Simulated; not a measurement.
Records of electronic-structure calculations.

### Tb (P6_3/mmc): electron–phonon coupling and resistivity

It takes space group P6_3/mmc (No. 194, hexagonal). The conventional cell has a = 3.561 Å, b = 3.561 Å, c = 17.293 Å, α = 90.00°, β = 90.00°, γ = 120.00°. Nearest to Tb lie 12 Tb at 3.53 to 3.56 Å. Nearest to Tb lie 12 Tb at 3.53 to 3.56 Å.

```
method                                          : DFT PBE, scalar-relativistic, plane waves, norm-conserving pseudopotentials, 4f of the trivalent lanthanide in the core
program                                         : unnamed code
settings of one run                             : cutoff 680.285 eV, 9×9×2 k-mesh, Methfessel-Paxton occupations, smearing width 0.2 eV, 12×12×8 scattering mesh, 3×3×1 q-mesh, PAW set nc
cost                                            : 5 runs, 22 min in all on 8 threads of Arm Neoverse V2, shared host (the runs of this entry)
notes                                           : This run has no spin polarisation, although Tb can carry a moment. The program’s warnings: eigensolver not converged and phonon interpolation lacks quadrupole term. The q mesh has one point along an axis, so branches along it are rough. The resistivity is not converged: the component that moves most changes by 34 % between the two finest meshes at 300 K. At 800 K the mean free path from ρℓ/ρ falls to about 0.77 nm in the direction where it is shortest, a few atomic spacings, where real metals begin to saturate below the Boltzmann values. At 300 K the Hall coefficient is of either sign, by the direction of the field; [rest of the remark cut]
run                                             : PBE, q 3×3×1, k 9×9×2, scattering 12×12×8
coupling constant λ                             : 0.613
log mean phonon energy ħω_log                   : 9.02 meV
states at the Fermi level                       : 4.23 states/eV/spin/cell
resistivity at 300 K                            : 69.2, 69.2, 74.1 μΩ cm (xx, yy, zz)
Drude plasma energy                             : 3.34, 3.34, 3.19 eV (xx, yy, zz)
resistivity times mean free path                : 15.1, 15.1, 14.4 × 10⁻¹⁶ Ω m² (xx, yy, zz)
Hall coefficient at 300 K                       : 0.052, 0.052, -49 (field along x, y, z) × 10⁻¹¹ m³/C
change between its two finest scattering meshes : λ 3 %, resistivity at 300 K 34 %
time of that run                                : 19 min
```

On the last rung that gave a resistivity at the base settings (q 3×3×1, k 9×9×2, scattering 12×12×8), Tb (P6_3/mmc) has λ = 0.61 and a phonon-limited resistivity of 70.8 μΩ cm at 300 K. Twice the integral of α²F/ω over this curve gives λ = 0.61, half of it from below 9.38 meV.

[Logs are printed without paths, hosts, clocks, repeated set-up lines and the standing remarks that a program may print on its own settings, such as how far it seeks lower states.]

[Hosts, paths, dates, database ids (printed as entryN), source tags and the programs' standing remarks are cut or masked in the printed files.]
